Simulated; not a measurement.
# The substitutional impurity Br_O in SiO2 (P3_121) at charge +1

Aim: the structure, spin and electronic states of Br_O in SiO2 (P3_121) with charge +1. The model is a cell of 72 host atoms with 1 O taken out and 1 Br put in.

Program: an electronic-structure code. Level of theory: plane-wave PAW DFT, r2SCAN; relaxation and single points of a defect supercell at fixed charge in a uniform background. Results are calculated unless marked as measured.

**1. Starting point**

The cell holds 72 atoms: 24 Si, 47 O and 1 Br. Cell: a = 9.842 Å, b = 9.842 Å, c = 10.833 Å, α = 90.0°, β = 90.0°, γ = 120.0°. It derives from SiO2 (space group P3_121). Nearest the centre at fractional (0.293, 0.428, 0.559): Br14 at 0.00 Å, Si10 at 1.61 Å, Si30 at 1.62 Å, O16 at 2.62 Å, O34 at 2.62 Å, O9 at 2.62 Å, O35 at 2.64 Å, O4 at 2.65 Å. The cell carries charge +1.

Screening for the image-charge correction: ε∞ = (2.49, 2.49, 2.52), ε0 = (4.64, 4.64, 4.86), computed on the host (DFPT, PBEsol, on the r2SCAN cell), and a cell off the functional's own equilibrium shifts the ionic part.

The cell's shortest repeat is 9.8 Å.

**2. Relaxation, r2SCAN**

Each atom starts 0.05 Å or so off its site in a random direction. Forces are taken at one point at (¼, ¼, ¼). The cell holds 1 electron fewer than the neutral one, with a uniform background that keeps it neutral on the whole.

qp1.relax/input.yaml reads:

```yaml
crystal:
  lattice:
    - [9.84220413, 0.0, 0.0]
    - [-4.92110207, 8.52359881, 0.0]
    - [0.0, 0.0, 10.83306953]
  atoms:
    - { symbol: Si, position: [0.26551436, 0.26551436, 0.0] }
    - { symbol: Si, position: [0.0, 0.23448564, 0.33333333] }
    - { symbol: Si, position: [0.23448564, 0.0, 0.16666667] }
    - { symbol: O, position: [0.13451903, 0.2066065, 0.39229212] }
    - { symbol: O, position: [0.2933935, 0.42791253, 0.05895878] }
    - { symbol: O, position: [0.07208747, 0.36548097, 0.22562545] }
    - { symbol: O, position: [0.2066065, 0.13451903, 0.10770788] }
    - { symbol: O, position: [0.36548097, 0.07208747, 0.27437455] }
    - { symbol: O, position: [0.42791253, 0.2933935, 0.44104122] }
    - { symbol: Si, position: [0.26551436, 0.26551436, 0.5] }
    - { symbol: Si, position: [0.0, 0.23448564, 0.83333333] }
    - { symbol: Si, position: [0.23448564, 0.0, 0.66666667] }
    - { symbol: O, position: [0.13451903, 0.2066065, 0.89229212] }
    - { symbol: Br, position: [0.2933935, 0.42791253, 0.55895878] }
    - { symbol: O, position: [0.07208747, 0.36548097, 0.72562545] }
    - { symbol: O, position: [0.2066065, 0.13451903, 0.60770788] }
    - { symbol: O, position: [0.36548097, 0.07208747, 0.77437455] }
    - { symbol: O, position: [0.42791253, 0.2933935, 0.94104122] }
    - { symbol: Si, position: [0.26551436, 0.76551436, 0.0] }
    - { symbol: Si, position: [0.0, 0.73448564, 0.33333333] }
    - { symbol: Si, position: [0.23448564, 0.5, 0.16666667] }
    - { symbol: O, position: [0.13451903, 0.7066065, 0.39229212] }
    - { symbol: O, position: [0.2933935, 0.92791253, 0.05895878] }
    - { symbol: O, position: [0.07208747, 0.86548097, 0.22562545] }
    - { symbol: O, position: [0.2066065, 0.63451903, 0.10770788] }
    - { symbol: O, position: [0.36548097, 0.57208747, 0.27437455] }
    - { symbol: O, position: [0.42791253, 0.7933935, 0.44104122] }
    - { symbol: Si, position: [0.26551436, 0.76551436, 0.5] }
    - { symbol: Si, position: [0.0, 0.73448564, 0.83333333] }
    - { symbol: Si, position: [0.23448564, 0.5, 0.66666667] }
    - { symbol: O, position: [0.13451903, 0.7066065, 0.89229212] }
    - { symbol: O, position: [0.2933935, 0.92791253, 0.55895878] }
    - { symbol: O, position: [0.07208747, 0.86548097, 0.72562545] }
    - { symbol: O, position: [0.2066065, 0.63451903, 0.60770788] }
    - { symbol: O, position: [0.36548097, 0.57208747, 0.77437455] }
    - { symbol: O, position: [0.42791253, 0.7933935, 0.94104122] }
    - { symbol: Si, position: [0.76551436, 0.26551436, 0.0] }
    - { symbol: Si, position: [0.5, 0.23448564, 0.33333333] }
    - { symbol: Si, position: [0.73448564, 0.0, 0.16666667] }
    - { symbol: O, position: [0.63451903, 0.2066065, 0.39229212] }
    - { symbol: O, position: [0.7933935, 0.42791253, 0.05895878] }
    - { symbol: O, position: [0.57208747, 0.36548097, 0.22562545] }
    - { symbol: O, position: [0.7066065, 0.13451903, 0.10770788] }
    - { symbol: O, position: [0.86548097, 0.07208747, 0.27437455] }
    - { symbol: O, position: [0.92791253, 0.2933935, 0.44104122] }
    - { symbol: Si, position: [0.76551436, 0.26551436, 0.5] }
    - { symbol: Si, position: [0.5, 0.23448564, 0.83333333] }
    - { symbol: Si, position: [0.73448564, 0.0, 0.66666667] }
    - { symbol: O, position: [0.63451903, 0.2066065, 0.89229212] }
    - { symbol: O, position: [0.7933935, 0.42791253, 0.55895878] }
    - { symbol: O, position: [0.57208747, 0.36548097, 0.72562545] }
    - { symbol: O, position: [0.7066065, 0.13451903, 0.60770788] }
    - { symbol: O, position: [0.86548097, 0.07208747, 0.77437455] }
    - { symbol: O, position: [0.92791253, 0.2933935, 0.94104122] }
    - { symbol: Si, position: [0.76551436, 0.76551436, 0.0] }
    - { symbol: Si, position: [0.5, 0.73448564, 0.33333333] }
    - { symbol: Si, position: [0.73448564, 0.5, 0.16666667] }
    - { symbol: O, position: [0.63451903, 0.7066065, 0.39229212] }
    - { symbol: O, position: [0.7933935, 0.92791253, 0.05895878] }
    - { symbol: O, position: [0.57208747, 0.86548097, 0.22562545] }
    - { symbol: O, position: [0.7066065, 0.63451903, 0.10770788] }
    - { symbol: O, position: [0.86548097, 0.57208747, 0.27437455] }
    - { symbol: O, position: [0.92791253, 0.7933935, 0.44104122] }
    - { symbol: Si, position: [0.76551436, 0.76551436, 0.5] }
    - { symbol: Si, position: [0.5, 0.73448564, 0.83333333] }
    - { symbol: Si, position: [0.73448564, 0.5, 0.66666667] }
    - { symbol: O, position: [0.63451903, 0.7066065, 0.89229212] }
    - { symbol: O, position: [0.7933935, 0.92791253, 0.55895878] }
    - { symbol: O, position: [0.57208747, 0.86548097, 0.72562545] }
    - { symbol: O, position: [0.7066065, 0.63451903, 0.60770788] }
    - { symbol: O, position: [0.86548097, 0.57208747, 0.77437455] }
    - { symbol: O, position: [0.92791253, 0.7933935, 0.94104122] }
  host:
    repeats: [2, 2, 2]
    atoms:
      - { symbol: Si, position: [0.53102872, 0.53102872, 0.0] }
      - { symbol: Si, position: [0.0, 0.46897128, 0.66666667] }
      # ... 7 more atoms of the perfect host
total_charge: 1
basis:
  ecutwfc: 500
  xc_grid: 2
hamiltonian:
  xc: r2scan
  pseudopotentials: { kind: paw, paw: { folder: soft_1 } }
kpoints:
  mp_grid: { grid: [1, 1, 1], shift: [0.25, 0.25, 0.25] }
scf:
  occupations: { method: fixed }
  max_iter: 80
output:
  forces: true
  charged_corrections:
    epsilon: [2.49, 2.49, 2.52]
    static_epsilon: [4.64, 4.64, 4.86]
    defect_position: [0.293394, 0.427913, 0.558959]
relax:
  f_tol: 0.02
  max_steps: 80
  random_displacement: { amplitude: 0.05, seed: 9947 }
checkpoint:
  write: "../qp1.relax.run"
  compress: false
  write_wavefunctions: true
  write_every: 100000
```

Launch:

```sh
$ dft run input.yaml --threads 4 --pin off --max-ram 7536MiB --backend cpu --events-out ev --progress --plain --runs-dir out
```

Numbers of over 12 decimals in the logs are rounded to 6 here.

What it wrote:

```text
[... repeated set-up lines and file paths are left out, and long positions are rounded to six places ...]
Engine: dft, aarch64-unknown-linux-gnu
Pseudopotentials: kind: paw
Pseudopotential: Si, paw, valence charge 4, recommended cutoff 500 eV (meta_gga), soft_1/Si.paw
Pseudopotential: O, paw, valence charge 6, recommended cutoff 500 eV (meta_gga), soft_1/O.paw
Pseudopotential: Br, paw, valence charge 7, recommended cutoff 500 eV (meta_gga), soft_1/Br.paw
Functional definition: r2SCAN
  parameter k0 = 0.174
  parameter k1 = 0.065
  parameter a1 = 4.9479
  exchange = r2scan_x(k0 = k0, k1 = k1, a1 = a1)
  correlation = r2scan_c
Crystal: 72 atoms, lattice volume = 908.797 Å³
Basis set: ecut = 500 eV, 23025 PW (Γ), exchange–correlation on 144×144×160 points (8 copies of the dense FFT grid, shifted against one another)
Bands: 264, of which v1, the nominal top of the filled ones, is band 192 counted from 1 (191 counted from 0)
Symmetry: 1 space group operations
k-points: 1
Non-local potential: Si, projectors of the file, l = 0: 2, l = 1: 2, l = 2: 1
Non-local potential: O, projectors of the file, l = 0: 2, l = 1: 2, l = 2: 1
Non-local potential: Br, projectors of the file, l = 0: 2, l = 1: 2, l = 2: 2
PAW form: soft (Blöchl's): semilocal exchange-correlation on the pseudo side does not see the compensation charge
PAW frozen core: Si, regenerated for the run's functional (the file was generated under x = pbe(κ = 0.804, μ = 0.219515), c = pbe(β = 0.066725))
PAW frozen core: O, regenerated for the run's functional (the file was generated under x = pbe(κ = 0.804, μ = 0.219515), c = pbe(β = 0.066725))
PAW frozen core: Br, regenerated for the run's functional (the file was generated under x = pbe(κ = 0.804, μ = 0.219515), c = pbe(β = 0.066725))
PAW one-centre angular grid: Si, 302 points (default); XC on 160 Gauss nodes
PAW one-centre angular grid: O, 302 points (default); XC on 160 Gauss nodes
PAW one-centre angular grid: Br, 302 points (default); XC on 160 Gauss nodes
Initial density: superposition of atomic densities (chi_scale 0.1, normalization cell, long waves kept (reshape's long-wave potential 0.18 eV rms))
Initial wavefunctions: pseudopotential atomic-orbital guess
Functional: x = r2scan, c = r2scan; τ floored in thin density (d = 2e-4 eV/Å³)
SCF iter   1: F=—  HF=-44960.492674 eV  |F-HF|=—  |Δ(HF+E_count)|=         —  Δρ=1.35e-1  dr2=1.52e2  dr2_τ=1.69e1  ethr=3.10e-3  ⟨swp⟩=7.0  Hψ=1019  notcnv=0  defer=67
preconditioner: auto → Resta (q_TF=auto, 2.363 Å⁻¹)  ε∞=2.6  [insulator: Δε(μ)=8.008 eV  Ē_g=19.235 eV  n_scr=212 (ndim 8)  ℏωp=24.1 eV  f_vac=0.003  ε∞_Penn≈2.6]
SCF iter   2: F=—  HF=-44923.954387 eV  |F-HF|=—  |Δ(HF+E_count)|=    3.65e1  Δρ=4.52e-2  dr2=9.31e0  dr2_τ=3.13e0  ethr=3.10e-3  ⟨swp⟩=4.0  Hψ=617  notcnv=0  defer=70
SCF iter   3: F=—  HF=-44926.812747 eV  |F-HF|=—  |Δ(HF+E_count)|=    2.86e0  Δρ=2.22e-2  dr2=2.53e0  dr2_τ=1.76e-1  ethr=2.43e-3  ⟨swp⟩=3.0  Hψ=200  notcnv=0  defer=70
SCF iter   4: F=—  HF=-44927.245287 eV  |F-HF|=—  |Δ(HF+E_count)|=   4.33e-1  Δρ=2.96e-3  dr2=5.33e-2  dr2_τ=7.45e-3  ethr=6.59e-4  ⟨swp⟩=3.0  Hψ=468  notcnv=0  defer=70
SCF iter   5: F=—  HF=-44927.247029 eV  |F-HF|=—  |Δ(HF+E_count)|=   1.74e-3  Δρ=1.25e-3  dr2=9.54e-3  dr2_τ=1.34e-3  ethr=1.39e-5  ⟨swp⟩=4.0  Hψ=483  notcnv=0  defer=70
SCF iter   6: F=—  HF=-44927.249301 eV  |F-HF|=—  |Δ(HF+E_count)|=   2.27e-3  Δρ=2.17e-4  dr2=4.58e-4  dr2_τ=4.96e-5  ethr=2.48e-6  ⟨swp⟩=2.0  Hψ=457  notcnv=0  defer=70
SCF iter   7: F=—  HF=-44927.249617 eV  |F-HF|=—  |Δ(HF+E_count)|=   3.16e-4  Δρ=8.31e-5  dr2=4.93e-5  dr2_τ=5.30e-6  ethr=1.19e-7  ⟨swp⟩=2.0  Hψ=388  notcnv=0  defer=70
SCF iter   8: F=—  HF=-44927.249638 eV  |F-HF|=—  |Δ(HF+E_count)|=   2.10e-5  Δρ=4.29e-5  dr2=1.20e-5  dr2_τ=1.47e-6  ethr=2.60e-9  ⟨swp⟩=6.0  Hψ=992  notcnv=0
SCF iter   9: F=-44927.249638 eV  HF=-44927.249638 eV  |F-HF|=2.97e-7  |Δ(HF+E_count)|=   1.63e-7  Δρ=5.92e-6  dr2=3.19e-7  dr2_τ=3.09e-8  ethr=2.60e-9  ⟨swp⟩=4.0  Hψ=829  notcnv=0
SCF 1 converged in 9 iterations: F = -44927.249638 eV  dr2 = 3.19e-7
  greatest PAW one-centre occupation: 0.996 electrons in one spin orbital (limit 2), on the Br atom at site 13 (counted from 0), in its partial waves of l = 0
relax step   1: F+E_penalty+E_count = -44927.24963837 eV  Δ(F+E_penalty+E_count) = +0.000e0 eV  max|allowed force component| = 4.685e1 eV/Å  Δτ_max = 0.0000 Å  (9 SCF iters, dr2 threshold 1.00e-5 eV, accepted)
[... the SCF cycles and remarks between the steps are left out from here to the last step ...]
relax step   2: F+E_penalty+E_count = -44941.71896266 eV  Δ(F+E_penalty+E_count) = -1.447e1 eV  max|allowed force component| = 1.561e1 eV/Å  Δτ_max = 0.1948 Å  (6 SCF iters, dr2 threshold 1.00e-4 eV, accepted)
relax step   3: F+E_penalty+E_count = -44947.12014268 eV  Δ(F+E_penalty+E_count) = -5.401e0 eV  max|allowed force component| = 5.060e0 eV/Å  Δτ_max = 0.1948 Å  (6 SCF iters, dr2 threshold 1.00e-4 eV, accepted)
relax step   4: F+E_penalty+E_count = -44948.75544963 eV  Δ(F+E_penalty+E_count) = -1.635e0 eV  max|allowed force component| = 9.757e-1 eV/Å  Δτ_max = 0.1948 Å  (5 SCF iters, dr2 threshold 1.00e-4 eV, accepted)
relax step   5: F+E_penalty+E_count = -44949.40804970 eV  Δ(F+E_penalty+E_count) = -6.526e-1 eV  max|allowed force component| = 5.725e-1 eV/Å  Δτ_max = 0.2000 Å  (6 SCF iters, dr2 threshold 5.95e-5 eV, accepted)
relax step   6: F+E_penalty+E_count = -44949.53185807 eV  Δ(F+E_penalty+E_count) = -1.238e-1 eV  max|allowed force component| = 4.920e-1 eV/Å  Δτ_max = 0.2000 Å  (7 SCF iters, dr2 threshold 2.05e-5 eV, accepted)
relax step   7: F+E_penalty+E_count = -44949.57288499 eV  Δ(F+E_penalty+E_count) = -4.103e-2 eV  max|allowed force component| = 9.536e-2 eV/Å  Δτ_max = 0.1116 Å  (6 SCF iters, dr2 threshold 8.33e-5 eV, accepted)
relax step   8: F+E_penalty+E_count = -44949.57858949 eV  Δ(F+E_penalty+E_count) = -5.704e-3 eV  max|allowed force component| = 9.321e-2 eV/Å  Δτ_max = 0.0534 Å  (7 SCF iters, dr2 threshold 5.68e-7 eV, accepted)
relax step   9: F+E_penalty+E_count = -44949.57955853 eV  Δ(F+E_penalty+E_count) = -9.690e-4 eV  max|allowed force component| = 2.384e-2 eV/Å  Δτ_max = 0.0149 Å  (6 SCF iters, dr2 threshold 5.43e-7 eV, accepted)
SCF iter   1: F=—  HF=-44949.578570 eV  |F-HF|=—  |Δ(HF+E_count)|=         —  Δρ=3.09e-4  dr2=6.24e-4  dr2_τ=7.47e-3  ethr=1.93e-6  ⟨swp⟩=6.0  Hψ=526  notcnv=0  defer=70
SCF iter   2: F=—  HF=-44949.578997 eV  |F-HF|=—  |Δ(HF+E_count)|=   4.27e-4  Δρ=1.87e-4  dr2=2.40e-4  dr2_τ=9.24e-6  ethr=1.62e-7  ⟨swp⟩=2.0  Hψ=466  notcnv=0  defer=70
SCF iter   3: F=—  HF=-44949.578948 eV  |F-HF|=—  |Δ(HF+E_count)|=   4.85e-5  Δρ=7.36e-5  dr2=3.14e-5  dr2_τ=5.23e-6  ethr=6.24e-8  ⟨swp⟩=2.0  Hψ=389  notcnv=0  defer=67
SCF iter   4: F=—  HF=-44949.579695 eV  |F-HF|=—  |Δ(HF+E_count)|=   7.47e-4  Δρ=2.94e-5  dr2=4.07e-6  dr2_τ=4.11e-7  ethr=8.19e-9  ⟨swp⟩=2.0  Hψ=341  notcnv=0  defer=66
SCF iter   5: F=—  HF=-44949.579696 eV  |F-HF|=—  |Δ(HF+E_count)|=   1.10e-6  Δρ=1.02e-5  dr2=8.54e-7  dr2_τ=1.16e-7  ethr=1.06e-9  ⟨swp⟩=2.0  Hψ=390  notcnv=0  defer=66
SCF iter   6: F=—  HF=-44949.579696 eV  |F-HF|=—  |Δ(HF+E_count)|=   1.28e-7  Δρ=3.74e-6  dr2=1.05e-7  dr2_τ=4.35e-9  ethr=2.22e-10  ⟨swp⟩=2.0  Hψ=330  notcnv=0  defer=66
SCF iter   7: F=-44949.579696 eV  HF=-44949.579696 eV  |F-HF|=3.30e-9  |Δ(HF+E_count)|=   2.83e-8  Δρ=9.34e-7  dr2=6.17e-9  dr2_τ=5.31e-10  ethr=2.60e-11  ⟨swp⟩=4.0  Hψ=797  notcnv=0
SCF 10 converged in 7 iterations: F = -44949.579696 eV  dr2 = 6.17e-9
relax step  10: F+E_penalty+E_count = -44949.57969603 eV  Δ(F+E_penalty+E_count) = -1.375e-4 eV  max|allowed force component| = 6.229e-3 eV/Å  Δτ_max = 0.0066 Å  (7 SCF iters, accepted)
NSCF: frozen V_eff on 1 k-points
the band table was solved once a step of the walk had ended and its energy, with any forces and stress, was formed, with the checks that follow a solve (1428 applications of the Hamiltonian). They found nothing against the state; [...]
iter 1 solved again at ethr=1.64e-12 eV; its pass at ethr=3.10e-3 eV (dr2=6.31e-9 eV) is discarded
SCF iter   1: F=—  HF=-44949.579696 eV  |F-HF|=—  |Δ(HF+E_count)|=         —  Δρ=9.33e-7  dr2=6.15e-9  dr2_τ=5.29e-10  ethr=1.64e-12  ⟨swp⟩=2.0  Hψ=912  notcnv=0
SCF iter   2: F=-44949.579696 eV  HF=-44949.579696 eV  |F-HF|=7.28e-11  |Δ(HF+E_count)|=   1.21e-9  Δρ=3.07e-7  dr2=9.62e-10  dr2_τ=8.51e-11  ethr=1.60e-12  ⟨swp⟩=3.0  Hψ=602  notcnv=0
SCF 11 converged in 2 iterations: F = -44949.579696 eV  dr2 = 9.62e-10
NSCF: frozen V_eff on 1 k-points
the band table was solved once a step of the walk had ended and its energy, with any forces and stress, was formed, with the checks that follow a solve (919 applications of the Hamiltonian). They found nothing against the state; [...]
SCF converged after 2 iterations
Free energy (F): -44949.579696 eV
Harris-Foulkes:  -44949.579696 eV  (|F-HF|=7.28e-11)
Internal energy: -44949.579696 eV  (E = F + TS)
E sigma→0 (E₀):  -44949.579696 eV
Fermi energy:    2.246805 eV
--- Per-component energies (eV) ---
  E_band       = -1854.206748
  E_kinetic    = 9353.140285
  E_local      = -23035.214129  (includes V_loc(G=0)·N_el)
  E_nonlocal   = 2989.346854
  E_hartree    = 8454.571579
  E_xc         = -4827.666021
  E_vxc        = -6229.646135  (∫ρ·V_xc dr)
  E_paw        = -22574.595760  (= ΣΔE_a)
  E_vpaw       = -2227.874315  (= ΣTr[D̂ρ^β])
  E_aug_tail   = 0.013296  (compensation charges beyond the density's cutoff)
  E_vtau       = 386.884229  (kinetic-family band-sum trace: ∫τ·v_τ [+ j·A + Jᵃ·Aᵃ] dr)
  E_ewald      = -15305.681979
  E_core_change = -3.493821  (= ΣΔE_core)
  E_smearing   = -0.000000  (= −TS)
  E_closure    = -0.000000  (closes the sum)
  E_deformation_potential = 12.046089  (in the stress; not in F)
  Σ components = -44949.579696   (vs F -44949.579696, Δ=0.00e0)
--- Forces (eV/Å), atoms counted from 1 ---
  atom   1  Si     0.00000020    -0.00118753     0.00094266
  atom   2  Si    -0.00148111    -0.00011447     0.00022319
  [... 1 atom left out ...]
  atom   4  O      0.00007507    -0.00076162     0.00045030
  [... 4 atoms left out ...]
  atom   9  O      0.00002892     0.00199239     0.00138900
  atom  10  Si     0.00034618    -0.00622528    -0.00174696
  [... 3 atoms left out ...]
  atom  14  Br     0.00046170    -0.00040361     0.00145232
  atom  15  O     -0.00069888    -0.00095503    -0.00073728
  atom  16  O     -0.00119102     0.00134103    -0.00032327
  [... 9 atoms left out ...]
  atom  26  O     -0.00013292     0.00050364     0.00029645
  [... 3 atoms left out ...]
  atom  30  Si    -0.00077060    -0.00153537     0.00125619
  [... 3 atoms left out ...]
  atom  34  O      0.00013359     0.00031393    -0.00200056
  atom  35  O      0.00159118     0.00122679     0.00071019
  [... 37 atoms left out ...]
  max |Σ_I F_I| component: 2.79e-4 eV/Å
--- Charged-cell corrections in eV (Makov–Payne, q = +1.000 e, ε = [4.640, 4.640, 4.860]) ---
  F (periodic)     = -44949.579696  (uncorrected; the corrections below are reported, never added to it)
  E_corr1          = +0.447975  (monopole, q²α_M/2ε̄L, of the cell on which ε is isotropic)
  F Makov-Payne    = -44949.131722  (F + E_corr1; no measured alignment; for a localised charge, not one spread in a band: unchecked)
  no potential alignment in this run, which stands beside a crystal: run the host's input off dft write-host-input, and read the two finished runs by dft place-levels (neither reads a slab, a wire or a sheet, whose cell leaves a vacuum)
--- Band table (eV) ---
  k-point 0: bands = ["-18.0854", "-17.9599", "-17.8254", "-17.7732", [... 256 left out ...] "15.0520", "15.1001", "15.1221", "15.2040"]
--- Relaxed structure (10 steps of the walk, 10 accepted, 0 SCFs on fresh bases) ---
  F+E_penalty+E_count = -44949.57969603 eV   max|allowed force component| = 6.229e-3 eV/Å
  atoms:
    - { symbol: Si, position: [0.269492, 0.274518, 0.000630] }
    - { symbol: Si, position: [0.000962, 0.235219, 0.329060] }
    [... 1 atom left out ...]
    - { symbol: O, position: [0.133535, 0.197483, 0.382254] }
    [... 4 atoms left out ...]
    - { symbol: O, position: [0.416815, 0.242102, 0.437752] }
    - { symbol: Si, position: [0.256022, 0.222121, 0.486224] }
    [... 3 atoms left out ...]
    - { symbol: Br, position: [0.367559, 0.472337, 0.555061] }
    - { symbol: O, position: [0.062973, 0.360707, 0.725869] }
    - { symbol: O, position: [0.186780, 0.117722, 0.606767] }
    [... 9 atoms left out ...]
    - { symbol: O, position: [0.370431, 0.576889, 0.274850] }
    [... 3 atoms left out ...]
    - { symbol: Si, position: [0.216410, 0.519314, 0.691470] }
    [... 3 atoms left out ...]
    - { symbol: O, position: [0.191968, 0.639602, 0.610522] }
    - { symbol: O, position: [0.344458, 0.585226, 0.797878] }
    [... 37 atoms left out ...]
```

Wall time 3.6 min (4 threads of Arm Neoverse V1, shared host); peak memory 2.1 GiB; 14 min of CPU time.

Relaxation path:

```csv
step,energy less that of the first step (eV),largest force component (eV/Å)
1,0.0000,46.8469
2,-14.4693,15.6071
3,-19.8705,5.0603
4,-21.5058,0.9757
5,-22.1584,0.5725
6,-22.2822,0.4920
7,-22.3232,0.0954
8,-22.3290,0.0932
9,-22.3299,0.0238
10,-22.3301,0.0062
```

The atoms that moved most (Å, from the sites as typed, ahead of the random displacement, the mean shift of all atoms taken out):

```csv
atom,dx,dy,dz,length
Br14,0.507,0.379,-0.042,0.635
O9,0.139,-0.436,-0.035,0.460
Si30,-0.277,0.165,0.269,0.420
Si10,0.116,-0.369,-0.149,0.415
O35,-0.275,0.113,0.255,0.392
O8,0.199,-0.112,-0.214,0.313
O23,-0.219,0.007,-0.194,0.293
Si38,0.174,-0.168,-0.104,0.263
```

The largest force component ends at 0.0062 eV/Å, within the tolerance of 0.02 eV/Å. The energy fell by 22.33 eV, counted from the randomly displaced start.

Neighbours of Br14 at the end:

```
atom  distance (Å)
Si10         2.263
Si30         2.302
  O9         2.843
 O35         2.908
 O34         2.984
 O70         3.037
 O16         3.074
 O58         3.088
 O27         3.128
  O4         3.146
```

(Part 1 of 2 ends here.)

[Logs are printed without paths, hosts, clocks, repeated set-up lines and the standing remarks that a program may print on its own settings, such as how far it seeks lower states.]

[Hosts, paths, dates, database ids (printed as entryN), source tags and the programs' standing remarks are cut or masked in the printed files.]

[A defect's name tells the site on which it was built; relaxed atoms can leave that site.]

[For some hosts the program warned that the k-mesh of the response run may be too coarse for force constants and the static dielectric constant; such warnings are not shown here.]
